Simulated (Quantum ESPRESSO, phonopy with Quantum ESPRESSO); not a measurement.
## PmS: vibrational entropy S against temperature, fitted and tested on a withheld row

System: PmS, 1 Pm and 1 S in the cell, space group Fm-3m. Cell as run: a = 4.028, b = 4.028, c = 4.028 Å, angles 60.0, 60.0, 60.0°, 2 atoms.

Method: DFT PBE, scalar-relativistic, plane waves, PseudoDojo norm-conserving, 4f in core pseudopotentials (Quantum ESPRESSO 7.5). Settings shared by all rows: cutoff 44 Ry, 10×10×10 k-mesh, Marzari-Vanderbilt occupations, smearing width 0.02 Ry, 2×2×2 q-mesh, acoustic sum rule “simple”, DOS mesh 14×14×14. The files freeze the 4f shell of Pm into the core, so its moment is left out. These are harmonic frequencies at zero temperature: anharmonic shifts and linewidths and thermal expansion are left out. Spin-orbit coupling is left out, which can matter for the heavy elements here. The runs are without spin polarisation, although the cell has an odd electron count or an open d or f shell, so a magnetic state was not tested. The 4f electrons are frozen in the core as for a trivalent ion, so their moments and any magnetic order are left out.

Harmonic thermodynamic functions per atom, summed over the density of states scaled to three modes an atom; melting is ignored.

The table, with one value held back:

```csv
temperature (K),vibrational entropy S (J/mol-atom/K)
0,0.00
50,5.04
100,13.18
200,26.17
300,35.28
400,42.08
500,47.47
600,51.93
700,55.71
800,59.00
900,61.92
1000,?
```

Q: What vibrational entropy S should the row at temperature = 1000 K hold? Fit a suitable law to the other rows.

**Law.** At high temperature the harmonic entropy is S = 3R [ln(T/θ₀) + 1] + b/T², with kθ₀ the geometric mean of ħω, so S − 3R ln T is a straight line in 1/T² (3R = 24.943 J/(mol K), T in K). Only rows from 300 K up are used. In symbols, S − 3R ln T = c0 + c1 (10⁴/T²), with vibrational entropy S in J/mol-atom/K.

**Fit.** Least squares on 7 rows: the means are 0.0413953 for 10⁴/T² and -107.532 for S − 3R ln T; the sums about the means are Sxx = 0.00744136 and Sxy = 0.057707. So c1 = Sxy/Sxx = 7.7549 and c0 = -107.532 − c1 × 0.0413953 = -107.853.

```csv
temperature (K),10⁴/T²,S − 3R ln T,computed,fit,computed − fit
300,0.11111,-106.9917,35.28,35.280,0.000
400,0.0625,-107.3675,42.08,42.079,0.001
500,0.04,-107.5435,47.47,47.471,-0.001
600,0.027778,-107.6312,51.93,51.924,0.006
700,0.020408,-107.6962,55.71,55.711,-0.001
800,0.015625,-107.7369,59.00,59.005,-0.005
900,0.012346,-107.7549,61.92,61.918,0.002
```

The intercept is 3R (1 − ln θ₀), so θ₀ = exp(1 − c0/3R) = 205 K, or 143 cm⁻¹.

**Prediction.** At temperature = 1000 K, 10⁴/T² = 0.01, the fit gives S − 3R ln T = -107.7755, so the law predicts 64.527 J/mol-atom/K. The computed value is 64.53 J/mol-atom/K, within one unit of its last digit of the prediction. The row lies beyond the fitted rows, so this is an extrapolation.

Measured cost of this study's runs, whether or not they are used above (PBE, PmS, 2 atoms, k-mesh 10×10×10, cutoff 44 Ry), on shared hosts:

| program | run | q-mesh | hardware | wall time |
| --- | --- | --- | --- | --- |
| Quantum ESPRESSO's pw.x | SCF | – | 4 MPI ranks of Arm Neoverse N1 | 34 s |
| Quantum ESPRESSO's ph.x | phonons by linear response | 2×2×2 | 4 MPI ranks of Arm Neoverse N1 | 16 min |
| Quantum ESPRESSO's matdyn.x | phonon density of states | 2×2×2 | 1 thread of Arm Neoverse N1 | 3.7 s |

Each time is that of one step. Some steps read the files of earlier runs, which need not all be listed here.

[Host names and launcher messages were left out of these logs when they were recorded.]

[Logs are printed without paths, hosts, clocks, repeated set-up lines and the standing remarks that a program may print on its own settings, such as how far it seeks lower states.]

[Hosts, paths, dates, database ids (printed as entryN), source tags and the programs' standing remarks are cut or masked in the printed files.]
